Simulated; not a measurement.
# B_Al (+1) in a 72-atom cell of AlN (P6_3mc)

Aim: the structure, spin and electronic states of B_Al in AlN (P6_3mc) with charge +1. The model is a cell of 72 host atoms with 1 Al taken out and 1 B put in.

Main program and level: unnamed code; plane-wave PAW DFT, r2SCAN and HSE06; relaxation and single points of a defect supercell at fixed charge in a uniform background.

## Step 1: The structure

The cell holds 72 atoms: 35 Al, 36 N and 1 B. Cell: a = 9.320 Å, b = 9.320 Å, c = 9.956 Å, α = 90.0°, β = 90.0°, γ = 120.0°. It derives from AlN (space group P6_3mc). Nearest the centre at fractional (0.444, 0.556, 0.500): B34 at 0.00 Å, N11 at 1.89 Å, N43 at 1.89 Å, N35 at 1.89 Å, N40 at 1.90 Å, Al9 at 3.07 Å, Al13 at 3.07 Å, Al41 at 3.07 Å. The cell carries charge +1.

As a file:

```xyz
72
Lattice="9.3196 0.0000 0.0000 -4.6598 8.0710 0.0000 0.0000 0.0000 9.9565" Properties=species:S:1:pos:R:3 pbc="T T T"
Al    1.5533    0.8968    2.4852
Al    0.0000    1.7936    4.9743
N     1.5533    0.8968    4.3848
N     0.0000    1.7936    1.8957
Al    1.5533    0.8968    7.4634
Al    0.0000    1.7936    9.9525
N     1.5533    0.8968    9.3631
N     0.0000    1.7936    6.8739
Al    0.0000    3.5871    2.4852
Al   -1.5533    4.4839    4.9743
N     0.0000    3.5871    4.3848
N    -1.5533    4.4839    1.8957
Al    0.0000    3.5871    7.4634
Al   -1.5533    4.4839    9.9525
N     0.0000    3.5871    9.3631
N    -1.5533    4.4839    6.8739
Al   -1.5533    6.2774    2.4852
Al   -3.1065    7.1742    4.9743
N    -1.5533    6.2774    4.3848
N    -3.1065    7.1742    1.8957
Al   -1.5533    6.2774    7.4634
Al   -3.1065    7.1742    9.9525
N    -1.5533    6.2774    9.3631
N    -3.1065    7.1742    6.8739
Al    4.6598    0.8968    2.4852
Al    3.1065    1.7936    4.9743
N     4.6598    0.8968    4.3848
N     3.1065    1.7936    1.8957
Al    4.6598    0.8968    7.4634
Al    3.1065    1.7936    9.9525
N     4.6598    0.8968    9.3631
N     3.1065    1.7936    6.8739
Al    3.1065    3.5871    2.4852
B     1.5533    4.4839    4.9743
N     3.1065    3.5871    4.3848
N     1.5533    4.4839    1.8957
Al    3.1065    3.5871    7.4634
Al    1.5533    4.4839    9.9525
N     3.1065    3.5871    9.3631
N     1.5533    4.4839    6.8739
Al    1.5533    6.2774    2.4852
Al    0.0000    7.1742    4.9743
N     1.5533    6.2774    4.3848
N     0.0000    7.1742    1.8957
Al    1.5533    6.2774    7.4634
Al    0.0000    7.1742    9.9525
N     1.5533    6.2774    9.3631
N     0.0000    7.1742    6.8739
Al    7.7663    0.8968    2.4852
Al    6.2130    1.7936    4.9743
N     7.7663    0.8968    4.3848
N     6.2130    1.7936    1.8957
Al    7.7663    0.8968    7.4634
Al    6.2130    1.7936    9.9525
N     7.7663    0.8968    9.3631
N     6.2130    1.7936    6.8739
Al    6.2130    3.5871    2.4852
Al    4.6598    4.4839    4.9743
N     6.2130    3.5871    4.3848
N     4.6598    4.4839    1.8957
Al    6.2130    3.5871    7.4634
Al    4.6598    4.4839    9.9525
N     6.2130    3.5871    9.3631
N     4.6598    4.4839    6.8739
Al    4.6598    6.2774    2.4852
Al    3.1065    7.1742    4.9743
N     4.6598    6.2774    4.3848
N     3.1065    7.1742    1.8957
Al    4.6598    6.2774    7.4634
Al    3.1065    7.1742    9.9525
N     4.6598    6.2774    9.3631
N     3.1065    7.1742    6.8739
```

Screening for the image-charge correction: ε∞ = (4.49, 4.49, 4.72), ε0 = (8.15, 8.15, 9.65), computed on the host (DFPT, PBEsol, on the r2SCAN cell), and a cell off the functional's own equilibrium shifts the ionic part.

The cell's shortest repeat is 9.3 Å.

Spin is on, and the cell's moment is fixed at 1 μB.

## Step 2: Geometry, r2SCAN

Random displacements of about 0.05 Å break the site symmetry at the start, so that the relaxation can reach a distorted minimum if there is one. Forces are taken at one point at (¼, ¼, ¼). The cell holds 1 electron fewer than the neutral one, with a uniform background that keeps it neutral on the whole. The electron count is odd, so at least one spin is unpaired; this run locks the moment at 1 μB.

File qp1_M1.relax/input.yaml:

```yaml
crystal:
  lattice:
    - [3.10652185, 3.0e-08, 0.0]
    - [-1.55326095, 2.69032682, 0.0]
    - [0.0, 0.0, 4.97823886]
  atoms:
    - { symbol: Al, position: [0.666667, 0.333333, 0.499203] }
    - { symbol: Al, position: [0.333333, 0.666667, 0.999203] }
    - { symbol: "N", position: [0.666667, 0.333333, 0.880797] }
    - { symbol: "N", position: [0.333333, 0.666667, 0.380797] }
  supercell: [3, 3, 2]
  defects: [{ substitution: { at: 33, symbol: B } }]
total_charge: 1
basis:
  ecutwfc: 500
  xc_grid: 2
hamiltonian:
  xc: r2scan
  pseudopotentials: { kind: paw, paw: { folder: soft_1 } }
kpoints:
  mp_grid: { grid: [1, 1, 1], shift: [0.25, 0.25, 0.25] }
magnetization:
  spin_polarized: true
  initial_magnetization: 1
  spin_locking: { lock_magnetization: hard }
scf:
  occupations: { method: fixed }
  max_iter: 100
output:
  forces: true
  charged_corrections:
    epsilon: [4.49, 4.49, 4.72]
    static_epsilon: [8.15, 8.15, 9.65]
    defect_position: [0.444444, 0.555556, 0.499602]
relax:
  f_tol: 0.02
  max_steps: 60
  random_displacement: { amplitude: 0.05, seed: 2512 }
checkpoint:
  write: "../qp1_M1.relax.run"
  compress: false
  write_wavefunctions: true
  write_every: 100000
```

Launch:

```bash
$ dft run input.yaml --threads 8 --pin off --max-ram 18841MiB --backend cpu --events-out ev --progress --plain --runs-dir out
```

Numbers of over 12 decimals in the logs are rounded to 6 here.

Log:

```text
[... repeated set-up lines and file paths are left out, and long positions are rounded to six places ...]
Warning: This run holds its total moment fixed (magnetization.spin_locking.lock_magnetization: hard) and mixes its density by anderson or broyden (scf.mixing.algorithm, typed or taken by auto). [...]
Engine: dft, aarch64-unknown-linux-gnu
Pseudopotentials: kind: paw
Pseudopotential: Al, paw, valence charge 3, recommended cutoff 500 eV (meta_gga), soft_1/Al.paw
Pseudopotential: N, paw, valence charge 5, recommended cutoff 500 eV (meta_gga), soft_1/N.paw
Pseudopotential: B, paw, valence charge 3, recommended cutoff 500 eV (meta_gga), soft_1/B.paw
Functional definition: r2SCAN
  parameter k0 = 0.174
  parameter k1 = 0.065
  parameter a1 = 4.9479
  exchange = r2scan_x(k0 = k0, k1 = k1, a1 = a1)
  correlation = r2scan_c
Crystal: 72 atoms, lattice volume = 748.907 Å³
Basis set: ecut = 500 eV, 18913 PW (Γ), exchange–correlation on 144×144×150 points (8 copies of the dense FFT grid, shifted against one another)
Bands: 216, of which v1, the nominal top of the filled ones, is band 144 counted from 1 (143 counted from 0)
Symmetry: 1 space group operations
k-points: 1
Non-local potential: Al, projectors of the file, l = 0: 2, l = 1: 2, l = 2: 1
Non-local potential: N, projectors of the file, l = 0: 2, l = 1: 2, l = 2: 1
Non-local potential: B, projectors of the file, l = 0: 2, l = 1: 2, l = 2: 1
PAW form: soft (Blöchl's): semilocal exchange-correlation on the pseudo side does not see the compensation charge
PAW frozen core: Al, regenerated for the run's functional (the file was generated under x = pbe(κ = 0.804, μ = 0.219515), c = pbe(β = 0.066725))
PAW frozen core: N, regenerated for the run's functional (the file was generated under x = pbe(κ = 0.804, μ = 0.219515), c = pbe(β = 0.066725))
PAW frozen core: B, regenerated for the run's functional (the file was generated under x = pbe(κ = 0.804, μ = 0.219515), c = pbe(β = 0.066725))
PAW one-centre angular grid: Al, 302 points (default); XC on 160 Gauss nodes
PAW one-centre angular grid: N, 302 points (default); XC on 160 Gauss nodes
PAW one-centre angular grid: B, 302 points (default); XC on 223 of its mesh's 2233 points in the sphere
Initial density: superposition of atomic densities (chi_scale 0.1, normalization cell, long waves kept (reshape's long-wave potential 0.15 eV rms))
Starting moments: Σ|m| = 1 μB on 72 of 72 sites
Initial wavefunctions: pseudopotential atomic-orbital guess
Functional: x = r2scan, c = r2scan; τ floored in thin density (d = 2e-4 eV/Å³)
SCF iter   1: F=—  HF=-33082.903905 eV  |F-HF|=—  |Δ(HF+E_count)|=         —  Δρ=6.94e-2 (↑6.92e-2 ↓6.94e-2)  dr2=1.78e2  dr2_τ=4.91e0  dr2_m=1.98e-1  M=1.000 μB ∫|m|=1.008 μB  β_m=1.20  ethr=3.10e-3  ⟨swp⟩=6.0  Hψ=1486  notcnv=0  defer=132
preconditioner: auto → Resta (q_TF=auto, 2.325 Å⁻¹)  ε∞=3.3  [insulator: Δε(μ)=0.109 eV  Ē_g=15.187 eV  n_scr=156 (ndim 8)  ℏωp=23.0 eV  f_vac=0.000  ε∞_Penn≈3.3]
spin=Collinear: Resta preconditioning applied to the charge; magnetization (m = ρ↑ − ρ↓) channel mixes plain (no charge-response kernel on spin).
SCF iter   2: F=—  HF=-33046.806958 eV  |F-HF|=—  |Δ(HF+E_count)|=    3.61e1  Δρ=3.56e-2 (↑3.56e-2 ↓3.51e-2)  dr2=4.69e1  dr2_τ=4.03e-1  dr2_m=9.89e-3  M=1.000 μB ∫|m|=1.145 μB  β_m=1.20  ethr=3.10e-3  ⟨swp⟩=3.0  Hψ=746  notcnv=0  defer=141  κ⁻¹=1.0e0(r=1)
SCF iter   3: F=—  HF=-33042.321872 eV  |F-HF|=—  |Δ(HF+E_count)|=    4.49e0  Δρ=1.86e-2 (↑1.77e-2 ↓1.86e-2)  dr2=6.19e0  dr2_τ=6.83e-2  dr2_m=5.57e-2  M=1.000 μB ∫|m|=1.267 μB  β_m=1.20  ethr=3.10e-3  ⟨swp⟩=3.5  Hψ=599  notcnv=0  defer=140  κ⁻¹=6.3e-2(r=2)
SCF iter   4: F=—  HF=-33042.883251 eV  |F-HF|=—  |Δ(HF+E_count)|=   5.61e-1  Δρ=1.25e-2 (↑1.25e-2 ↓1.24e-2)  dr2=2.49e0  dr2_τ=3.44e-2  dr2_m=1.59e-3  M=1.000 μB ∫|m|=1.219 μB  β_m=1.20  ethr=2.16e-3  ⟨swp⟩=2.0  Hψ=456  notcnv=0  defer=137  κ⁻¹=9.2e-3(r=3)
SCF iter   5: F=—  HF=-33043.101504 eV  |F-HF|=—  |Δ(HF+E_count)|=   2.18e-1  Δρ=5.04e-3 (↑3.48e-3 ↓5.04e-3)  dr2=4.35e-1  dr2_τ=6.02e-3  dr2_m=2.19e-2  M=1.000 μB ∫|m|=1.209 μB  β_m=1.20  ethr=8.69e-4  ⟨swp⟩=3.0  Hψ=412  notcnv=0  defer=141  κ⁻¹=1.3e-3(r=4)
SCF iter   6: F=—  HF=-33043.104753 eV  |F-HF|=—  |Δ(HF+E_count)|=   3.25e-3  Δρ=2.23e-3 (↑2.23e-3 ↓2.20e-3)  dr2=8.95e-2  dr2_τ=1.89e-3  dr2_m=9.90e-4  M=1.000 μB ∫|m|=1.184 μB  β_m=1.20  ethr=1.52e-4  ⟨swp⟩=2.0  Hψ=674  notcnv=0  defer=141  κ⁻¹=1.2e-3(r=5)
SCF iter   7: F=—  HF=-33043.122667 eV  |F-HF|=—  |Δ(HF+E_count)|=   1.79e-2  Δρ=8.30e-4 (↑6.92e-4 ↓8.30e-4)  dr2=1.09e-2  dr2_τ=2.34e-4  dr2_m=4.51e-4  M=1.000 μB ∫|m|=1.185 μB  β_m=1.20  ethr=3.12e-5  ⟨swp⟩=2.5  Hψ=517  notcnv=0  defer=141  κ⁻¹=1.1e-4(r=6)
SCF iter   8: F=—  HF=-33043.123817 eV  |F-HF|=—  |Δ(HF+E_count)|=   1.15e-3  Δρ=4.96e-4 (↑4.86e-4 ↓4.96e-4)  dr2=3.44e-3  dr2_τ=7.43e-5  dr2_m=3.52e-5  M=1.000 μB ∫|m|=1.188 μB  β_m=1.20  ethr=3.80e-6  ⟨swp⟩=3.0  Hψ=535  notcnv=0  defer=141  κ⁻¹=2.4e-5(r=7)
SCF iter   9: F=—  HF=-33043.123918 eV  |F-HF|=—  |Δ(HF+E_count)|=   1.01e-4  Δρ=2.56e-4 (↑2.46e-4 ↓2.56e-4)  dr2=1.03e-3  dr2_τ=1.74e-5  dr2_m=6.85e-6  M=1.000 μB ∫|m|=1.189 μB  β_m=1.20  ethr=1.20e-6  ⟨swp⟩=2.0  Hψ=435  notcnv=0  defer=141  κ⁻¹=3.8e-6(r=8)
SCF iter  10: F=—  HF=-33043.124160 eV  |F-HF|=—  |Δ(HF+E_count)|=   2.42e-4  Δρ=9.80e-5 (↑7.61e-5 ↓9.80e-5)  dr2=1.40e-4  dr2_τ=3.87e-6  dr2_m=1.54e-5  M=1.000 μB ∫|m|=1.188 μB  β_m=1.20  ethr=3.59e-7  ⟨swp⟩=2.5  Hψ=564  notcnv=0  defer=141  κ⁻¹=4.2e-6(r=8)
SCF iter  11: F=—  HF=-33043.124207 eV  |F-HF|=—  |Δ(HF+E_count)|=   4.69e-5  Δρ=4.62e-5 (↑3.43e-5 ↓4.62e-5)  dr2=4.05e-5  dr2_τ=5.33e-7  dr2_m=1.65e-6  M=1.000 μB ∫|m|=1.188 μB  β_m=1.20  ethr=4.88e-8  ⟨swp⟩=2.5  Hψ=562  notcnv=0  defer=141  κ⁻¹=6.9e-6(r=8)
SCF iter  12: F=—  HF=-33043.124205 eV  |F-HF|=—  |Δ(HF+E_count)|=   1.75e-6  Δρ=2.31e-5 (↑2.17e-5 ↓2.31e-5)  dr2=8.73e-6  dr2_τ=2.03e-7  dr2_m=3.76e-7  M=1.000 μB ∫|m|=1.188 μB  β_m=1.20  ethr=3.48e-9  ⟨swp⟩=2.0  Hψ=1108  notcnv=0  κ⁻¹=3.0e-6(r=8)
SCF iter  13: F=—  HF=-33043.124204 eV  |F-HF|=—  |Δ(HF+E_count)|=   1.31e-6  Δρ=1.31e-5 (↑1.24e-5 ↓1.31e-5)  dr2=2.35e-6  dr2_τ=6.06e-8  dr2_m=4.67e-8  M=1.000 μB ∫|m|=1.188 μB  β_m=1.20  ethr=3.04e-9  ⟨swp⟩=2.5  Hψ=835  notcnv=0  κ⁻¹=4.9e-6(r=8)
SCF iter  14: F=-33043.124203 eV  HF=-33043.124203 eV  |F-HF|=3.47e-8  |Δ(HF+E_count)|=   6.61e-7  Δρ=5.50e-6 (↑5.09e-6 ↓5.50e-6)  dr2=3.58e-7  dr2_τ=1.46e-8  dr2_m=1.52e-8  M=1.000 μB ∫|m|=1.188 μB  ethr=8.18e-10  ⟨swp⟩=2.0  Hψ=727  notcnv=0
SCF 1 converged in 14 iterations: F = -33043.124203 eV  dr2 = 3.58e-7
[...]
SCF iter   3: F=—  HF=-33046.672405 eV  |F-HF|=—  |Δ(HF+E_count)|=   1.55e-5  Δρ=4.04e-5 (↑4.04e-5 ↓4.01e-5)  dr2=3.34e-5  dr2_τ=5.62e-7  dr2_m=2.03e-6  M=1.000 μB ∫|m|=1.181 μB  β_m=1.20  ethr=5.67e-8  ⟨swp⟩=2.0  Hψ=509  notcnv=0  defer=135  κ⁻¹=2.0e-1(r=2)
SCF iter   4: F=—  HF=-33046.671895 eV  |F-HF|=—  |Δ(HF+E_count)|=   5.11e-4  Δρ=2.48e-5 (↑2.42e-5 ↓2.48e-5)  dr2=1.54e-5  dr2_τ=7.70e-8  dr2_m=4.08e-8  M=1.000 μB ∫|m|=1.181 μB  β_m=1.20  ethr=1.16e-8  ⟨swp⟩=2.0  Hψ=582  notcnv=0  defer=135  κ⁻¹=2.0e-2(r=3)
SCF iter   5: F=—  HF=-33046.671893 eV  |F-HF|=—  |Δ(HF+E_count)|=   1.68e-6  Δρ=1.25e-5 (↑7.42e-6 ↓1.25e-5)  dr2=2.13e-6  dr2_τ=3.54e-8  dr2_m=2.16e-7  M=1.000 μB ∫|m|=1.181 μB  β_m=1.20  ethr=5.38e-9  ⟨swp⟩=2.0  Hψ=584  notcnv=0  defer=135  κ⁻¹=3.1e-3(r=4)
SCF iter   6: F=—  HF=-33046.671893 eV  |F-HF|=—  |Δ(HF+E_count)|=   1.42e-7  Δρ=3.77e-6 (↑3.72e-6 ↓3.77e-6)  dr2=2.94e-7  dr2_τ=2.17e-9  dr2_m=6.08e-10  M=1.000 μB ∫|m|=1.181 μB  β_m=1.20  ethr=7.43e-10  ⟨swp⟩=2.0  Hψ=584  notcnv=0  defer=135  κ⁻¹=3.6e-4(r=5)
SCF iter   7: F=—  HF=-33046.671893 eV  |F-HF|=—  |Δ(HF+E_count)|=   5.46e-8  Δρ=1.95e-6 (↑1.69e-6 ↓1.95e-6)  dr2=7.51e-8  dr2_τ=6.89e-10  dr2_m=1.68e-9  M=1.000 μB ∫|m|=1.181 μB  β_m=1.20  ethr=3.48e-11  ⟨swp⟩=3.0  Hψ=1014  notcnv=0  κ⁻¹=9.1e-5(r=6)
SCF iter   8: F=-33046.671893 eV  HF=-33046.671893 eV  |F-HF|=2.01e-9  |Δ(HF+E_count)|=   1.42e-8  Δρ=6.23e-7 (↑6.23e-7 ↓5.72e-7)  dr2=9.36e-9  dr2_τ=1.08e-10  dr2_m=1.70e-10  M=1.000 μB ∫|m|=1.181 μB  ethr=2.62e-11  ⟨swp⟩=3.0  Hψ=942  notcnv=0
SCF 7 converged in 8 iterations: F = -33046.671893 eV  dr2 = 9.36e-9
relax step   7: F+E_penalty+E_count = -33046.67189332 eV  Δ(F+E_penalty+E_count) = -1.631e-4 eV  max|allowed force component| = 5.953e-3 eV/Å  Δτ_max = 0.0043 Å  (8 SCF iters, accepted)
NSCF: frozen V_eff on 1 k-points
the band table was solved once a step of the walk had ended and its energy, with any forces and stress, was formed, with the checks that follow a solve (2423 applications of the Hamiltonian). They found nothing against the state; [...]
iter 1 solved again at ethr=3.26e-12 eV; its pass at ethr=3.10e-3 eV (dr2=9.35e-9 eV) is discarded
SCF iter   1: F=—  HF=-33046.671893 eV  |F-HF|=—  |Δ(HF+E_count)|=         —  Δρ=6.23e-7 (↑6.23e-7 ↓5.72e-7)  dr2=9.35e-9  dr2_τ=1.08e-10  dr2_m=1.69e-10  M=1.000 μB ∫|m|=1.181 μB  β_m=1.20  ethr=3.26e-12  ⟨swp⟩=1.0  Hψ=1204  notcnv=0
SCF iter   2: F=-33046.671893 eV  HF=-33046.671893 eV  |F-HF|=1.86e-9  |Δ(HF+E_count)|=   1.68e-9  Δρ=4.36e-7 (↑4.26e-7 ↓4.36e-7)  dr2=4.88e-9  dr2_τ=3.64e-11  dr2_m=2.66e-11  M=1.000 μB ∫|m|=1.181 μB  ethr=3.26e-12  ⟨swp⟩=2.0  Hψ=727  notcnv=0
SCF 8 converged in 2 iterations: F = -33046.671893 eV  dr2 = 4.88e-9
NSCF: frozen V_eff on 1 k-points
the band table was solved once a step of the walk had ended and its energy, with any forces and stress, was formed, with the checks that follow a solve (1548 applications of the Hamiltonian). They found nothing against the state; [...]
SCF converged after 2 iterations
Stability not checked: this state was not tested for a lower state beside it, because the mixer in use, unlike msr1, does not test its closes by its own steps (another_mixer; see scf.mixing.algorithm and scf.lower_state_search)
Magnetization: 1.0000 μB (144.0000 up, 143.0000 down)
Absolute magnetization: 1.1845 μB (∫|ρ↑−ρ↓|, with the PAW one-centre terms)
Spin contamination: 0.0010 ħ² per cell (⟨S²⟩ above its minimum at these occupations)
Per-site moments (μB) at R_I (Å): [(8.434693217599204e-5, 0.778839), (6.852935457358637e-5, 0.772673), (0.014021, 0.772673), [... 69 left out ...]
Free energy (F): -33046.671893 eV
Harris-Foulkes:  -33046.671893 eV  (|F-HF|=1.86e-9)
Internal energy: -33046.671893 eV  (E = F + TS)
E sigma→0 (E₀):  -33046.671893 eV
Fermi energy:    6.560366 (↑ 6.560366, ↓ 6.539958) eV
--- Per-component energies (eV) ---
  E_band       = 374.749230
  E_kinetic    = 5659.967740
  E_local      = -7631.237354  (includes V_loc(G=0)·N_el)
  E_nonlocal   = 1563.907411
  E_hartree    = 2831.344151
  E_xc         = -3443.955271
  E_vxc        = -4227.743058  (∫ρ·V_xc dr)
  E_paw        = -21378.721495  (= ΣΔE_a)
  E_vpaw       = -879.177250  (= ΣTr[D̂ρ^β])
  E_aug_tail   = 0.000434  (compensation charges beyond the density's cutoff)
  E_vtau       = 226.342988  (kinetic-family band-sum trace: ∫τ·v_τ [+ j·A + Jᵃ·Aᵃ] dr)
  E_ewald      = -10644.790950
  E_core_change = -3.186559  (= ΣΔE_core)
  E_smearing   = -0.000000  (= −TS)
  E_closure    = -0.000000  (closes the sum)
  E_deformation_potential = 17.090309  (in the stress; not in F)
  Σ components = -33046.671893   (vs F -33046.671893, Δ=0.00e0)
--- Forces (eV/Å), atoms counted from 1 ---
  atom   1  Al     0.00013468     0.00064387     0.00047110
  atom   2  Al    -0.00024041     0.00088267    -0.00162748
  [... 6 atoms left out ...]
  atom   9  Al     0.00162568     0.00003837     0.00138484
  [... 1 atom left out ...]
  atom  11  N     -0.00243137    -0.00208758    -0.00123020
  [... 1 atom left out ...]
  atom  13  Al    -0.00097682    -0.00041635     0.00455656
  [... 19 atoms left out ...]
  atom  33  Al    -0.00087707     0.00033085     0.00410319
  atom  34  B      0.00149674     0.00148545     0.00031568
  atom  35  N      0.00068820    -0.00217525    -0.00235562
  [... 4 atoms left out ...]
  atom  40  N      0.00035968     0.00056893    -0.00009533
  atom  41  Al    -0.00156192    -0.00429649     0.00592866
  [... 1 atom left out ...]
  atom  43  N      0.00147076     0.00430577    -0.00380029
  [... 1 atom left out ...]
  atom  45  Al    -0.00088009    -0.00050205     0.00223634
  [... 27 atoms left out ...]
  max |Σ_I F_I| component: 1.84e-3 eV/Å
--- Charged-cell corrections in eV (Makov–Payne, q = +1.000 e, ε = [8.150, 8.150, 9.650]) ---
  F (periodic)     = -33046.671893  (uncorrected; the corrections below are reported, never added to it)
  E_corr1          = +0.262777  (monopole, q²α_M/2ε̄L, of the cell on which ε is isotropic)
  F Makov-Payne    = -33046.409116  (F + E_corr1; no measured alignment; for a localised charge, not one spread in a band: unchecked)
  no potential alignment in this run, which stands beside a crystal: run the host's input off dft write-host-input, and read the two finished runs by dft place-levels (neither reads a slab, a wire or a sheet, whose cell leaves a vacuum)
--- Band table (eV) ---
  k-point 0 ↑: bands = ["-8.9660", "-8.6499", "-8.5023", "-8.4214", [... 208 left out ...] "17.6916", "17.7304", "17.8087", "17.9745"]
  k-point 0 ↓: bands = ["-8.9170", "-8.6108", "-8.4678", "-8.3831", [... 208 left out ...] "17.7048", "17.7424", "17.8247", "17.9945"]
--- Relaxed structure (7 steps of the walk, 7 accepted, 0 SCFs on fresh bases) ---
  F+E_penalty+E_count = -33046.67189332 eV   max|allowed force component| = 5.953e-3 eV/Å
  atoms:
    - { symbol: Al, position: [0.222012, 0.110890, 0.249677] }
    - { symbol: Al, position: [0.115821, 0.224679, 0.499878] }
    [... 6 atoms left out ...]
    - { symbol: Al, position: [0.226894, 0.446589, 0.252966] }
    [... 1 atom left out ...]
    - { symbol: N, position: [0.247173, 0.457325, 0.447834] }
    [... 1 atom left out ...]
    - { symbol: Al, position: [0.224180, 0.445284, 0.743566] }
    [... 19 atoms left out ...]
    - { symbol: Al, position: [0.552843, 0.446494, 0.252943] }
    - { symbol: B, position: [0.443798, 0.554512, 0.502201] }
    - { symbol: N, position: [0.542979, 0.456850, 0.448068] }
    [... 4 atoms left out ...]
    - { symbol: N, position: [0.444788, 0.555300, 0.670020] }
    - { symbol: Al, position: [0.553085, 0.772695, 0.253207] }
    [... 1 atom left out ...]
    - { symbol: N, position: [0.542792, 0.753243, 0.447871] }
    [... 1 atom left out ...]
    - { symbol: Al, position: [0.554490, 0.775375, 0.743333] }
    [... 27 atoms left out ...]
```

Elapsed: 2 min, on 8 threads of Arm Neoverse V1, shared host; peak memory 2.7 GiB; 16 min of CPU time.

Step by step:

```
step  energy less that of the first step (eV)  largest force component (eV/Å)
   1                                   0.0000                          2.6922
   2                                  -2.6238                          1.6632
   3                                  -3.5361                          0.1468
   4                                  -3.5411                          0.1586
   5                                  -3.5473                          0.0435
   6                                  -3.5475                          0.0319
   7                                  -3.5477                          0.0060
```

The atoms that moved most (Å, from the sites as typed, ahead of the random displacement):

```
atom      dx      dy      dz  length
 N35  -0.175   0.101   0.075   0.216
 N11   0.172   0.105   0.073   0.215
 N43  -0.005  -0.197   0.073   0.210
 N40   0.004  -0.001  -0.204   0.204
Al45   0.001  -0.018  -0.063   0.066
Al37  -0.015   0.009  -0.062   0.065
Al13   0.014   0.008  -0.061   0.063
Al41   0.000  -0.040   0.035   0.053
```

The largest force component ends at 0.0060 eV/Å, within the tolerance of 0.02 eV/Å. The energy fell by 3.55 eV, counted from the randomly displaced start.

Neighbours of B34 at the end:

```
atom  distance (Å)
 N40         1.671
 N11         1.677
 N35         1.678
 N43         1.693
Al37         2.986
Al13         2.986
Al45         2.990
 Al9         3.037
Al33         3.038
Al41         3.041
 Al2         3.065
Al26         3.068
Al10         3.069
Al58         3.071
Al42         3.073
Al66         3.075
```

(Part 1 of 3 ends here.)

[Logs are printed without paths, hosts, clocks, repeated set-up lines and the standing remarks that a program may print on its own settings, such as how far it seeks lower states.]

[Hosts, paths, dates, database ids (printed as entryN), source tags and the programs' standing remarks are cut or masked in the printed files.]

[A defect's name tells the site on which it was built; relaxed atoms can leave that site.]

[For some hosts the program warned that the k-mesh of the response run may be too coarse for force constants and the static dielectric constant; such warnings are not shown here.]
